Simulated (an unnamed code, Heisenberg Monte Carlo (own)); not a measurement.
## ZrNiF6: the spin model worked by hand

Given the computed couplings of ZrNiF6, work out by hand what they imply, and check the program's own numbers.

Main program and level: unnamed code; PBEsol with U = 6 eV on Ni d; plane-wave spin-polarised DFT, collinear, default PAW files, exchange couplings from one run's states.

In doubt: couplings from runs with rigid moments are approximate, which bears on exchange couplings and what follows from them.

**1. Set-up**

The structure is cubic, space group Fm-3m (No. 225). Conventional cell: a = 7.991 Å, b = 7.991 Å, c = 7.991 Å, α = 90.00°, β = 90.00°, γ = 90.00°. Zr has 6 F at 2.01 Å nearest. Nearest to Ni lie 6 F at 1.98 Å. Nearest to F lie 1 Ni at 1.98 Å and 1 Zr at 2.01 Å. Farther neighbours and most contacts between anions are not listed.

**2. What the run gave**

File input.yaml:

```yaml
crystal:
  lattice:
    - [0.0, 3.9955591, 3.9955591]
    - [3.9955591, 0.0, 3.9955591]
    - [7.9911182, 7.9911182, 0.0]
  atoms:
    - { symbol: Zr, position: [0.0, 0.0, 0.0] }
    - { symbol: Zr, position: [0.0, 0.0, 0.5] }
    - { symbol: Ni, position: [0.5, 0.5, 0.25], spin: 1.8 }
    - { symbol: Ni, position: [0.5, 0.5, 0.75], spin: -1.8 }
    - { symbol: F, position: [0.74822976, 0.25177024, 0.12588512] }
    - { symbol: F, position: [0.74822976, 0.25177024, 0.62588512] }
    - { symbol: F, position: [0.25177024, 0.74822976, 0.37411488] }
    - { symbol: F, position: [0.25177024, 0.74822976, 0.87411488] }
    - { symbol: F, position: [0.25177024, 0.74822976, 0.12588512] }
    - { symbol: F, position: [0.25177024, 0.74822976, 0.62588512] }
    - { symbol: F, position: [0.74822976, 0.25177024, 0.37411488] }
    - { symbol: F, position: [0.74822976, 0.25177024, 0.87411488] }
    - { symbol: F, position: [0.25177024, 0.25177024, 0.37411488] }
    - { symbol: F, position: [0.25177024, 0.25177024, 0.87411488] }
    - { symbol: F, position: [0.74822976, 0.74822976, 0.12588512] }
    - { symbol: F, position: [0.74822976, 0.74822976, 0.62588512] }
magnetization:
  spin_polarized: true
kpoints:
  mp_grid: { grid: [6, 6, 3] }
  band_path:
    path:
      - [0.0, 0.0, 0.0]
      - [0.0, 0.0, -0.5]
      - [0.3125, 0.625, 0.125]
      - [0.3125, 0.6875, 0.5]
      - [0.5, 0.5, 0.5]
      - [0.0, 0.0, 0.0]
      - [0.34375, 0.6875, 0.6875]
    npoints: 11
hamiltonian:
  xc: pbesol
  hubbard:
    sites: [{ species: Ni, l: d, u_eff: 6.0, starting_ns: occupation_matrices }]
    projectors: ortho-atomic
scf:
  occupations: { method: fermi_dirac, width: 0.05 }
  lower_state_search: "off"
output:
  write_bands: true
  eigenstates:
    nscf_kmesh: { grid: [8, 8, 4] }
    top_band: c144
    exchange_couplings: { magnetic: [{ species: Ni }], moments: rigid }
checkpoint:
  read: ground.run
```

Launch:

```console
$ dft run input.yaml --threads 4 --pin off --max-ram 8192MiB --backend cpu --events-out ev --progress --plain --runs-dir out
```

Numbers of over 12 decimals in the logs are rounded to 6 here.

What it wrote:

```text
[...]
k-point 0 ↑: bands = [... 68 lower, 0.1968, 0.1968, 0.3311, 0.3311, 6.4037, 6.4037, 7.1154, 7.1727, ... 14 higher]
  k-point 1 ↑: bands = [... 68 lower, 0.1904, 0.1904, 0.3692, 0.3692, 6.3935, 6.3935, 7.1305, 7.1601, ... 14 higher]
  k-point 2 ↑: bands = [... 68 lower, 0.2845, 0.2978, 0.3827, 0.3832, 6.3940, 6.4222, 7.1528, 7.1600, ... 14 higher]
  k-point 15 ↓: bands = [... 68 lower, 0.3941, 0.4530, 0.4557, 0.4652, 6.4385, 6.4547, 7.1837, 7.1959, ... 14 higher]
Occupation matrices written to <dir>
[key lines of the parts left out:]
SCF converged after 17 iterations
Magnetization: 0.0000 μB (72.0000 up, 72.0000 down)
Free energy (F): -29484.483007 eV
Fermi energy:    3.448601 eV
```

Run time: 91 s. Hardware: 4 threads of Intel Xeon Platinum 8488C (Sapphire Rapids), shared host; peak memory 2.9 GiB.

This run about the antiferromagnetic state, at rigid moments, gave the couplings below. The convention is E = −Σ J_ij e_i·e_j over ordered pairs of unit vectors, so every pair counts twice and J > 0 favours parallel moments. The Ni atoms that carry the moments see the same couplings, so one of them stands for all; s is +1 for neighbours whose moment is parallel in this state and −1 for opposed ones.

```
distance (Å)  neighbours z   s  J (meV)
        5.65             6  +1  -0.0178
        5.65             6  -1  -0.0172
        7.99             6  -1   -0.211
```

Shells beyond 7.99 Å are left out: from this cut on the running sum stays, over the next shells, within 2.5 % of the sum out to 9.8 Å, so closeness to the program's value is partly built in; the exercise shows the formula.

**3. Mean-field temperature**

Replace the neighbours of one spin by their thermal mean, ⟨e_j⟩ = s_j m ẑ. Since each pair enters the energy twice, the spin feels E = −h e_z with h = 2 J₀ m and J₀ = Σ z s J. A classical unit vector in this field has m = L(h/k_BT), and the Langevin function starts as L(x) ≈ x/3. A solution with m ≠ 0 first appears where 2 J₀/(3 k_BT) = 1.

| distance (Å) | z × s × J | term (meV) | running J₀ (meV) | 2 J₀/3k_B (K) |
| --- | --- | --- | --- | --- |
| 5.65 | 6 × (+1) × (-0.0178) | -0.107 | -0.107 | -0.826 |
| 5.65 | 6 × (-1) × (-0.0172) | 0.103 | -0.00360 | -0.0279 |
| 7.99 | 6 × (-1) × (-0.211) | 1.27 | 1.26 | 9.77 |

With k_B = 0.08617 meV/K: T = 2 × 1.262 / (3 × 0.08617) = 9.77 K. The program, summing all shells, gives 9.82 K.

**4. A check against total energies**

The energy of a collinear order is −Σ z s J a spin, with the signs s of that order. Summed by program over every pair out to 9.8 Å, against the free energies of self-consistent runs at a smearing of 0.05 eV (meV a magnetic atom, above «antiferro q=(0,0,1/2) +−»; q in fractions of the reciprocal vectors of the smallest cell):

| typed order | from the couplings | self-consistent | largest moment (μB) |
| --- | --- | --- | --- |
| antiferro q=(0,1/2,1/2) +− | 2.46 | 2.10 | 1.76 |
| ferro + | 2.74 | 2.36 | 1.76 |

**5. Summary of results**

```json
{"J₀ from the table": "1.26 meV", "mean-field temperature by hand": "9.77 K", "mean-field temperature of the program": "9.82 K"}
```

The table gives J₀ = 1.26 meV and a mean-field temperature of 9.77 K, 0.55 % from the program's value. Summed by distance, the neighbours at 7.99 Å support the order most, with 1.27 meV. The negative terms, 1 of 3, work against the order and lower J₀ by 0.107 meV together. The couplings miss the energies of the other orders by up to 17 %; leaving out the last 1 Å of pairs moves the sums by under 0.01 meV. Monte Carlo (own code) at these settings puts a heat-capacity peak at 6.77 K, with an order of 0.22 along this pattern at the lowest temperature, so the peak need not be this order's. Mean field leaves out fluctuations and overshoots; the program gave no Tyablikov temperature for this state.

What this leaves open: In sibling runs with other settings (strain; 6 of 6 at rigid moments) the mean-field temperature, where this order stays the lowest by its couplings, runs from 6.31 to 15.8 K. This exercise is set only for crystals whose listed pairs give the program's mean-field value within 4 %, so that agreement is no test of the method. Temperatures are for classical spins of fixed length. Couplings at rigid moments can miss size and sign. The cell is a computed entry of a database, at its computed volume; whether it is the phase that this substance takes at low temperature was not checked, so the results belong to this structure alone. The program's own search for lower states was off in the run that this rests on.

[Logs and program files are shortened in this print: banners, set-up blocks, solver, clock and traceback lines can be left out without a mark of their own.]

[Logs are printed without paths, hosts, clocks, repeated set-up lines and the standing remarks that a program may print on its own settings, such as how far it seeks lower states.]

[Hosts, paths, dates, database ids (printed as entryN), source tags and the programs' standing remarks are cut or masked in the printed files.]

[Where a cell is said to come from a database of computed structures, the database is the Materials Project.]
